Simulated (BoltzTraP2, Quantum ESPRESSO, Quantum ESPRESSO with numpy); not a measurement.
**Strain and the band edges of BN**

Wanted: volume and shear deformation potentials of BN, with elastic constants from the same runs.

Program: Quantum ESPRESSO 7.5. Level of theory: DFT LDA, scalar-relativistic, plane waves, PseudoDojo norm-conserving pseudopotentials. Results are calculated unless marked as measured.

Most raw output is cut from this account.

## (1) Starting point

Symmetry: F-43m, No. 216, cubic system. Conventional cell: a = 3.626 Å, b = 3.626 Å, c = 3.626 Å, α = 90.00°, β = 90.00°, γ = 90.00°. B has 4 N at 1.57 Å nearest. N has 4 B at 1.57 Å nearest. Farther neighbours and most contacts between anions are not listed.

## (2) Ground state

The self-consistent density of the unstrained cell, on which its band runs build.

Contents of scf.in:

```
&control
   calculation = 'scf'
   prefix = 'x'
   outdir = './tmp'
   pseudo_dir = './pseudo'
   tprnfor = .true.
   tstress = .true.
/
&system
   ibrav = 0
   nat = 2
   ntyp = 2
   ecutwfc = 84.0
   occupations = 'fixed'
   nbnd = 6
/
&electrons
   conv_thr = 1.0d-12
   mixing_beta = 0.7
   electron_maxstep = 100
/
ATOMIC_SPECIES
 B      10.8100  B.upf
 N      14.0070  N.upf
CELL_PARAMETERS angstrom
     0.000000000    1.813001000    1.813001000
     1.813001000    0.000000000    1.813001000
     1.813001000    1.813001000    0.000000000
ATOMIC_POSITIONS crystal
 B      0.000000000   0.000000000   0.000000000
 N      0.250000000   0.250000000   0.250000000
K_POINTS automatic
 12 12 12 0 0 0
```

Launch:

```console
OMP_NUM_THREADS=1 mpirun -n 8 pw.x -nk 8 -in scf.in > scf.out
```

The job ended after 2.2 s (8 MPI ranks of Arm Neoverse V2, shared host; peak memory 0.08 GiB; 17 s of CPU time).

This step gave:

```yaml
free_energy: -365.3205 eV
energy_per_atom: -182.6602 eV
volume_per_atom: 5.959 Å³
pressure: -13.90 GPa
gap_on_the_ground_state_mesh: 4.407 eV
```

At this level the gap is 4.41 eV on the k-mesh of the self-consistent run, which can miss the band edges.

## (3) Curvature at the band edges

The curvature is taken from levels at small steps around each extremum, in 13 directions and at two step lengths.

Contents of bands.in:

```
&control
  verbosity = 'high'
   calculation = 'bands'
   prefix = 'x'
   outdir = './tmp'
   pseudo_dir = './pseudo'
/
&system
  nbnd = 12
   ibrav = 0
   nat = 2
   ntyp = 2
   ecutwfc = 84.0
   occupations = 'fixed'
/
&electrons
  diago_full_acc = .true.
  diago_thr_init = 1.0d-9
   conv_thr = 1.0d-12
   mixing_beta = 0.7
   electron_maxstep = 100
/
ATOMIC_SPECIES
 B      10.8100  B.upf
 N      14.0070  N.upf
CELL_PARAMETERS angstrom
     0.000000000    1.813001000    1.813001000
     1.813001000    0.000000000    1.813001000
     1.813001000    1.813001000    0.000000000
ATOMIC_POSITIONS crystal
 B      0.000000000   0.000000000   0.000000000
 N      0.250000000   0.250000000   0.250000000
K_POINTS crystal
 106
   0.000000000 -0.500000000 -0.500000000 1
   0.000000000 -0.488458077 -0.488458077 1
   0.011541923 -0.500000000 -0.488458077 1
   0.011541923 -0.488458077 -0.500000000 1
   0.008161372 -0.491838628 -0.483677256 1
  -0.008161372 -0.491838628 -0.500000000 1
   0.008161372 -0.483677256 -0.491838628 1
  -0.008161372 -0.500000000 -0.491838628 1
      [... 98 more points cut here ...]
```

Launch:

```console
OMP_NUM_THREADS=1 mpirun -n 8 pw.x -nk 8 -in bands.in > bands.out
```

Elapsed: 2.2 s, on 8 MPI ranks; peak memory 0.08 GiB; 17 s of CPU time.

This step gave:

```yaml
gap: 4.407 eV
least_direct_gap_at_the_extrema: 8.702 eV
```

Principal masses from central differences at 0.008 and 0.03 1/Å; none where several bands meet, where no mass tensor could be fitted or where the gap at the point is too small for a parabola; 0.04 and 0.08 1/Å away from Γ, where the plane-wave count jumps with k. Band extrema:

```csv
band,point,k1,k2,k3,valleys in the zone,degeneracy,E - E_VBM (eV),direct gap there (eV),m1 (m_e),m2 (m_e),m3 (m_e),DOS mass of one valley (m_e),conductivity mass (m_e),non-parabolicity (1/eV)
conduction,X,0,-0.5,-0.5,3,1,4.407,9.293,0.301,0.301,0.911,0.436,0.388,-
valence,Γ,0,0,0,1,3,0,8.702,-,-,-,-,-,-
```

The refined gap is 4.407 eV, within a few meV of the value on the ground-state mesh. The valence top is threefold here, which spin–orbit coupling would split.

## (4) Ground state of the strained cell: uniform, +1 %

Uniform scaling of the cell gives the volume potentials and the stiffness against it.

The cell differs from the one that the last finished run ended in (a 2.564 → 2.590 Å, b 2.564 → 2.590 Å, c 2.564 → 2.590 Å).

Edit scf.in of step 2 so:

```diff
@@ -17,3 +17,3 @@
 &electrons
-   conv_thr = 1.0d-12
+   conv_thr = 1.0d-10
    mixing_beta = 0.7
@@ -25,5 +25,5 @@
 CELL_PARAMETERS angstrom
-     0.000000000    1.813001000    1.813001000
-     1.813001000    0.000000000    1.813001000
-     1.813001000    1.813001000    0.000000000
+     0.000000000    1.831131010    1.831131010
+     1.831131010    0.000000000    1.831131010
+     1.831131010    1.831131010    0.000000000
 ATOMIC_POSITIONS crystal
@@ -32,2 +32,2 @@
 K_POINTS automatic
- 12 12 12 0 0 0
+ 8 8 8 0 0 0
```

Launch:

```console
OMP_NUM_THREADS=1 mpirun -n 8 pw.x -nk 8 -in scf.in > scf.out
```

Elapsed: 1.4 s, on 8 MPI ranks; peak memory 0.21 GiB.

A gap read on the k-mesh alone can miss the band edges.

## (5) Strained cell: uniform, +1 %

The levels at the band extrema in this cell.

Contents of bands.in:

```
&control
  verbosity = 'high'
   calculation = 'bands'
   prefix = 'x'
   outdir = './tmp'
   pseudo_dir = './pseudo'
/
&system
  nbnd = 12
   ibrav = 0
   nat = 2
   ntyp = 2
   ecutwfc = 84.0
   occupations = 'fixed'
/
&electrons
  diago_full_acc = .true.
  diago_thr_init = 1.0d-9
   conv_thr = 1.0d-10
   mixing_beta = 0.7
   electron_maxstep = 100
/
ATOMIC_SPECIES
 B      10.8100  B.upf
 N      14.0070  N.upf
CELL_PARAMETERS angstrom
     0.000000000    1.831131010    1.831131010
     1.831131010    0.000000000    1.831131010
     1.831131010    1.831131010    0.000000000
ATOMIC_POSITIONS crystal
 B      0.000000000   0.000000000   0.000000000
 N      0.250000000   0.250000000   0.250000000
K_POINTS crystal
 4
   0.000000000  0.500000000  0.500000000 1
   0.500000000  0.000000000  0.500000000 1
   0.500000000  0.500000000  0.000000000 1
   0.000000000  0.000000000  0.000000000 1
```

Launch:

```console
OMP_NUM_THREADS=1 mpirun -n 8 pw.x -nk 8 -in bands.in > bands.out
```

Wall time 0.88 s (8 MPI ranks); peak memory 0.21 GiB; 6.2 s of CPU time.

From the highest filled level of the list; bands 1 to 4 are filled. Levels at the listed points:

```csv
k1,k2,k3,band 2 (eV),band 3 (eV),band 4 (eV),band 5 (eV),band 6 (eV),band 7 (eV)
0,0.5,0.5,-8.634,-4.743,-4.743,4.365,9.023,17.1
0.5,0,0.5,-8.634,-4.743,-4.743,4.365,9.023,17.1
0.5,0.5,0,-8.634,-4.743,-4.743,4.365,9.023,17.1
0,0,0,0,0,0,8.558,8.558,8.558
```

## (6) Ground state of the strained cell: uniform, -1 %

The opposite sign, so that central differences cancel the even orders.

The cell differs from the one that the last finished run ended in (a 2.590 → 2.538 Å, b 2.590 → 2.538 Å, c 2.590 → 2.538 Å).

Edit scf.in of step 4 so:

```diff
@@ -25,5 +25,5 @@
 CELL_PARAMETERS angstrom
-     0.000000000    1.831131010    1.831131010
-     1.831131010    0.000000000    1.831131010
-     1.831131010    1.831131010    0.000000000
+     0.000000000    1.794870990    1.794870990
+     1.794870990    0.000000000    1.794870990
+     1.794870990    1.794870990    0.000000000
 ATOMIC_POSITIONS crystal
```

Launch:

```console
OMP_NUM_THREADS=1 mpirun -n 8 pw.x -nk 8 -in scf.in > scf.out
```

Run time: 1.3 s. Hardware: 8 MPI ranks; peak memory 0.21 GiB.

The run ends at a pressure of -2.76 GPa.

## (7) Strained cell: uniform, -1 %

Edit bands.in of step 5 so:

```diff
@@ -26,5 +26,5 @@
 CELL_PARAMETERS angstrom
-     0.000000000    1.831131010    1.831131010
-     1.831131010    0.000000000    1.831131010
-     1.831131010    1.831131010    0.000000000
+     0.000000000    1.794870990    1.794870990
+     1.794870990    0.000000000    1.794870990
+     1.794870990    1.794870990    0.000000000
 ATOMIC_POSITIONS crystal
```

Launch:

```console
OMP_NUM_THREADS=1 mpirun -n 8 pw.x -nk 8 -in bands.in > bands.out
```

Elapsed: 0.84 s, on 8 MPI ranks; peak memory 0.21 GiB; 5.9 s of CPU time.

From the highest filled level of the list; bands 1 to 4 are filled. Levels at the listed points:

```csv
k1,k2,k3,band 2 (eV),band 3 (eV),band 4 (eV),band 5 (eV),band 6 (eV),band 7 (eV)
0,0.5,0.5,-9.021,-5.037,-5.037,4.448,9.378,18.01
0.5,0,0.5,-9.021,-5.037,-5.037,4.448,9.378,18.01
0.5,0.5,0,-9.021,-5.037,-5.037,4.448,9.378,18.01
0,0,0,0,0,0,8.848,8.848,8.848
```

## (8) Ground state of the strained cell: along z, +1 %

A stretch along z lowers the symmetry: it can split degenerate edges and shift valleys on the z axis against those on x and y.

The cell differs from the one that the last finished run ended in (a 2.538 → 2.577 Å, b 2.538 → 2.577 Å, c 2.538 → 2.564 Å, γ 60.0 → 59.7°).

Edit scf.in of step 6 so:

```diff
@@ -25,5 +25,5 @@
 CELL_PARAMETERS angstrom
-     0.000000000    1.794870990    1.794870990
-     1.794870990    0.000000000    1.794870990
-     1.794870990    1.794870990    0.000000000
+     0.000000000    1.813001000    1.831131010
+     1.813001000    0.000000000    1.831131010
+     1.813001000    1.813001000    0.000000000
 ATOMIC_POSITIONS crystal
```

Launch:

```console
OMP_NUM_THREADS=1 mpirun -n 8 pw.x -nk 8 -in scf.in > scf.out
```

Run time: 1.9 s. Hardware: 8 MPI ranks; peak memory 0.21 GiB.

The run ends at a pressure of -17.31 GPa.

## (9) Strained cell: along z, +1 %

Edit bands.in of step 7 so:

```diff
@@ -26,5 +26,5 @@
 CELL_PARAMETERS angstrom
-     0.000000000    1.794870990    1.794870990
-     1.794870990    0.000000000    1.794870990
-     1.794870990    1.794870990    0.000000000
+     0.000000000    1.813001000    1.831131010
+     1.813001000    0.000000000    1.831131010
+     1.813001000    1.813001000    0.000000000
 ATOMIC_POSITIONS crystal
```

Launch:

```console
OMP_NUM_THREADS=1 mpirun -n 8 pw.x -nk 8 -in bands.in > bands.out
```

Run time: 0.86 s. Hardware: 8 MPI ranks; peak memory 0.21 GiB; 6 s of CPU time.

From the highest filled level of the list; bands 1 to 4 are filled. Levels at the listed points:

```csv
k1,k2,k3,band 2 (eV),band 3 (eV),band 4 (eV),band 5 (eV),band 6 (eV),band 7 (eV)
0,0.5,0.5,-8.745,-4.916,-4.914,4.303,9.031,17.3
0.5,0,0.5,-8.745,-4.916,-4.914,4.303,9.031,17.3
0.5,0.5,0,-8.888,-4.783,-4.783,4.474,9.263,17.35
0,0,0,-0.0995,0,0,8.598,8.598,8.669
```

## (10) Ground state of the strained cell: along z, -1 %

The same strain reversed: the difference of the two runs gives the linear term.

The cell differs from the one that the last finished run ended in (a 2.577 → 2.551 Å, b 2.577 → 2.551 Å, α 60.2 → 59.8°, β 60.2 → 59.8°, γ 59.7 → 60.3°).

Edit scf.in of step 8 so:

```diff
@@ -25,4 +25,4 @@
 CELL_PARAMETERS angstrom
-     0.000000000    1.813001000    1.831131010
-     1.813001000    0.000000000    1.831131010
+     0.000000000    1.813001000    1.794870990
+     1.813001000    0.000000000    1.794870990
      1.813001000    1.813001000    0.000000000
```

Launch:

```console
OMP_NUM_THREADS=1 mpirun -n 8 pw.x -nk 8 -in scf.in > scf.out
```

Elapsed: 1.7 s, on 8 MPI ranks; peak memory 0.21 GiB.

The run ends at a pressure of -10.32 GPa.

## (11) Strained cell: along z, -1 %

Edit bands.in of step 9 so:

```diff
@@ -26,4 +26,4 @@
 CELL_PARAMETERS angstrom
-     0.000000000    1.813001000    1.831131010
-     1.813001000    0.000000000    1.831131010
+     0.000000000    1.813001000    1.794870990
+     1.813001000    0.000000000    1.794870990
      1.813001000    1.813001000    0.000000000
```

Launch:

```console
OMP_NUM_THREADS=1 mpirun -n 8 pw.x -nk 8 -in bands.in > bands.out
```

The job ended after 0.88 s (8 MPI ranks; peak memory 0.21 GiB; 6.2 s of CPU time).

From the highest filled level of the list; bands 1 to 4 are filled. Levels at the listed points:

```csv
k1,k2,k3,band 2 (eV),band 3 (eV),band 4 (eV),band 5 (eV),band 6 (eV),band 7 (eV)
0,0.5,0.5,-9.003,-4.957,-4.955,4.414,9.274,17.55
0.5,0,0.5,-9.003,-4.957,-4.955,4.414,9.274,17.55
0.5,0.5,0,-8.856,-5.092,-5.092,4.238,9.036,17.65
0,0,0,-0.0985,-0.0985,0,8.638,8.71,8.71
```

## (12) Ground state of the strained cell: shear along [111], +1 %

A shear along [111] gives the trigonal potential and C44. The ions follow it, since the sublattices can shift against each other.

The cell differs from the one that the last finished run ended in (a 2.551 → 2.590 Å, b 2.551 → 2.590 Å, c 2.564 → 2.590 Å, α 59.8 → 58.7°, β 59.8 → 58.7°, γ 60.3 → 58.7°).

Contents of relax.in:

```
&control
   calculation = 'relax'
   prefix = 'x'
   outdir = './tmp'
   pseudo_dir = './pseudo'
   tprnfor = .true.
   tstress = .true.
   forc_conv_thr = 2.0d-05
   etot_conv_thr = 1.0d-07
   nstep = 40
/
&system
   ibrav = 0
   nat = 2
   ntyp = 2
   ecutwfc = 84.0
   occupations = 'fixed'
   nbnd = 6
/
&electrons
   conv_thr = 1.0d-10
   mixing_beta = 0.7
   electron_maxstep = 100
/
&ions
/
ATOMIC_SPECIES
 B      10.8100  B.upf
 N      14.0070  N.upf
CELL_PARAMETERS angstrom
     0.036260020    1.831131010    1.831131010
     1.831131010    0.036260020    1.831131010
     1.831131010    1.831131010    0.036260020
ATOMIC_POSITIONS crystal
 B      0.000000000   0.000000000   0.000000000
 N      0.250000000   0.250000000   0.250000000
K_POINTS automatic
 8 8 8 0 0 0
```

Launch:

```console
OMP_NUM_THREADS=1 mpirun -n 8 pw.x -nk 8 -in relax.in > relax.out
```

Wall time 2.6 s (8 MPI ranks); peak memory 0.21 GiB.

## (13) Strained cell: shear along [111], +1 %

Edit bands.in of step 11 so:

```diff
@@ -26,8 +26,8 @@
 CELL_PARAMETERS angstrom
-     0.000000000    1.813001000    1.794870990
-     1.813001000    0.000000000    1.794870990
-     1.813001000    1.813001000    0.000000000
+     0.036260020    1.831131010    1.831131010
+     1.831131010    0.036260020    1.831131010
+     1.831131010    1.831131010    0.036260020
 ATOMIC_POSITIONS crystal
- B      0.000000000   0.000000000   0.000000000
- N      0.250000000   0.250000000   0.250000000
+ B     -0.000026649  -0.000026649  -0.000026649
+ N      0.250026649   0.250026649   0.250026649
 K_POINTS crystal
```

Launch:

```console
OMP_NUM_THREADS=1 mpirun -n 8 pw.x -nk 8 -in bands.in > bands.out
```

Run time: 0.87 s. Hardware: 8 MPI ranks; peak memory 0.21 GiB.

From the highest filled level of the list; bands 1 to 4 are filled. Levels at the listed points:

```csv
k1,k2,k3,band 2 (eV),band 3 (eV),band 4 (eV),band 5 (eV),band 6 (eV),band 7 (eV)
0,0.5,0.5,-8.871,-5.098,-4.749,4.343,9.196,17.38
0.5,0,0.5,-8.871,-5.098,-4.749,4.343,9.196,17.38
0.5,0.5,0,-8.871,-5.098,-4.749,4.343,9.196,17.38
0,0,0,-0.1328,0,0,7.934,8.932,8.932
```

## (14) Ground state of the strained cell: shear along [111], -1 %

The cell differs from the one that the last finished run ended in (a 2.590 → 2.539 Å, b 2.590 → 2.539 Å, c 2.590 → 2.539 Å, α 58.7 → 61.3°, β 58.7 → 61.3°, γ 58.7 → 61.3°).

Edit relax.in of step 12 so:

```diff
@@ -30,5 +30,5 @@
 CELL_PARAMETERS angstrom
-     0.036260020    1.831131010    1.831131010
-     1.831131010    0.036260020    1.831131010
-     1.831131010    1.831131010    0.036260020
+    -0.036260020    1.794870990    1.794870990
+     1.794870990   -0.036260020    1.794870990
+     1.794870990    1.794870990   -0.036260020
 ATOMIC_POSITIONS crystal
```

Launch:

```console
OMP_NUM_THREADS=1 mpirun -n 8 pw.x -nk 8 -in relax.in > relax.out
```

Wall time 2.8 s (8 MPI ranks); peak memory 0.21 GiB; 21 s of CPU time.

## (15) Strained cell: shear along [111], -1 %

Edit bands.in of step 13 so:

```diff
@@ -26,8 +26,8 @@
 CELL_PARAMETERS angstrom
-     0.036260020    1.831131010    1.831131010
-     1.831131010    0.036260020    1.831131010
-     1.831131010    1.831131010    0.036260020
+    -0.036260020    1.794870990    1.794870990
+     1.794870990   -0.036260020    1.794870990
+     1.794870990    1.794870990   -0.036260020
 ATOMIC_POSITIONS crystal
- B     -0.000026649  -0.000026649  -0.000026649
- N      0.250026649   0.250026649   0.250026649
+ B     -0.000253637  -0.000253637  -0.000253637
+ N      0.250253637   0.250253637   0.250253637
 K_POINTS crystal
```

Launch:

```console
OMP_NUM_THREADS=1 mpirun -n 8 pw.x -nk 8 -in bands.in > bands.out
```

Elapsed: 0.85 s, on 8 MPI ranks; peak memory 0.21 GiB; 5.9 s of CPU time.

From the highest filled level of the list; bands 1 to 4 are filled. Levels at the listed points:

```csv
k1,k2,k3,band 2 (eV),band 3 (eV),band 4 (eV),band 5 (eV),band 6 (eV),band 7 (eV)
0,0.5,0.5,-8.917,-5.17,-4.773,4.292,9.152,17.38
0.5,0,0.5,-8.917,-5.17,-4.773,4.292,9.152,17.38
0.5,0.5,0,-8.917,-5.17,-4.773,4.292,9.152,17.38
0,0,0,-0.137,-0.137,0,8.362,8.362,8.798
```

## (16) Deformation potentials

Levels of different cells share no zero. Differences between bands need none; single edges are taken against the potential at the nuclei.

This step: DFT LDA, scalar-relativistic, plane waves, PseudoDojo norm-conserving pseudopotentials (Quantum ESPRESSO with numpy post-processing).

This step gave:

```yaml
bulk_modulus: 349.7 GPa
conduction_volume_potential: 0.568 eV, from the electrostatic potential at the nuclei
valence_volume_potential: 1.943 eV, from the electrostatic potential at the nuclei
c11: 756.2 GPa
c12: 145.5 GPa
c44: 436 GPa
shear_deformation_potential_b: -3.299 eV (Bir-Pikus, valence band at Γ)
shear_deformation_potential_d: -2.597 eV (Bir-Pikus, valence band at Γ)
u_of_the_x_valleys: 17.37 eV, Herring-Vogt Xi_u of that conduction valley
effective_acoustic_potentials: 10.84, 5.98 eV, electrons and holes, as the scattering model takes them: the volume part, with a shear part where a uniaxial potential or b and d were obtained; below cubic symmetry the r.m.s. over the strain directions that were run, each counted once
volume_deformation_potential_of_the_gap: -1.375 eV, dE_gap/dlnV
pressure_coefficient_of_the_gap: 3.9 meV/GPa
```

Central differences at +-0.01; hydro per unit volume strain; trig: xy = yz = xz; mean over a degenerate set; potential at the nuclei: smooth potential under a Gaussian of 0.2 Å, mean over atoms; neither reference gives absolute potentials. Deformation, by row:

```csv
strain,band,point,kx (Å⁻¹),ky (Å⁻¹),kz (Å⁻¹),"dE/d(strain), from the electrostatic potential at the nuclei (eV)",the same from the deepest semicore band (eV),lowest branch less the mean (eV),highest branch less the mean (eV)
hydro,conduction,X,-1.733,0,0,0.568,-,-,-
hydro,valence,Γ,0,0,0,1.943,-,0,0
zz,conduction,X,-1.733,0,0,-5.224,-,-,-
zz,conduction,X,0,0,-1.733,12.15,-,-,-
zz,valence,Γ,0,0,0,1.945,-,-6.599,3.299
trig,conduction,X,-1.733,0,0,0.142,-,-,-
trig,valence,Γ,0,0,0,-0.047,-,-8.995,4.497
```

One per cent more volume, by uniform scaling, moves the gap of 4.41 eV by -14 meV.

## (17) Summary of results

```
bulk modulus                            : 349.7 GPa
conduction volume potential             : 0.568 eV, from the electrostatic potential at the nuclei
valence volume potential                : 1.943 eV, from the electrostatic potential at the nuclei
C11                                     : 756.2 GPa
C12                                     : 145.5 GPa
C44                                     : 436 GPa
shear deformation potential b           : -3.299 eV (Bir-Pikus, valence band at Γ)
shear deformation potential d           : -2.597 eV (Bir-Pikus, valence band at Γ)
Ξu of the X valleys                     : 17.37 eV, Herring-Vogt Xi_u of that conduction valley
effective acoustic potentials           : 10.84, 5.98 eV, electrons and holes, as the scattering model takes them: the volume part, with a shear part where a uniaxial potential or b and d were obtained; below cubic symmetry the r.m.s. over the strain directions that were run, each counted once
volume deformation potential of the gap : -1.375 eV, dE_gap/dlnV
pressure coefficient of the gap         : 3.9 meV/GPa
```

What this shows: The gap changes by -1.38 eV per unit of uniform volume strain, and by 4 meV per GPa of hydrostatic pressure. Uniform shrinking of the cell opens the gap. A stretch along a cube axis splits the equivalent conduction valleys, which repopulates them and changes the conductivity mass. Differences between bands need no reference. Shifts of a single edge depend on the reference, and the one used here is not absolute. Without spin–orbit coupling the valence top is threefold; the coupling would split off one band and change the heavy-hole masses.

[Launcher and loader lines and one remark on files are left out of these logs.]

[Logs are printed without paths, hosts, clocks, repeated set-up lines and the standing remarks that a program may print on its own settings, such as how far it seeks lower states.]

[Hosts, paths, dates, database ids (printed as entryN), source tags and the programs' standing remarks are cut or masked in the printed files.]
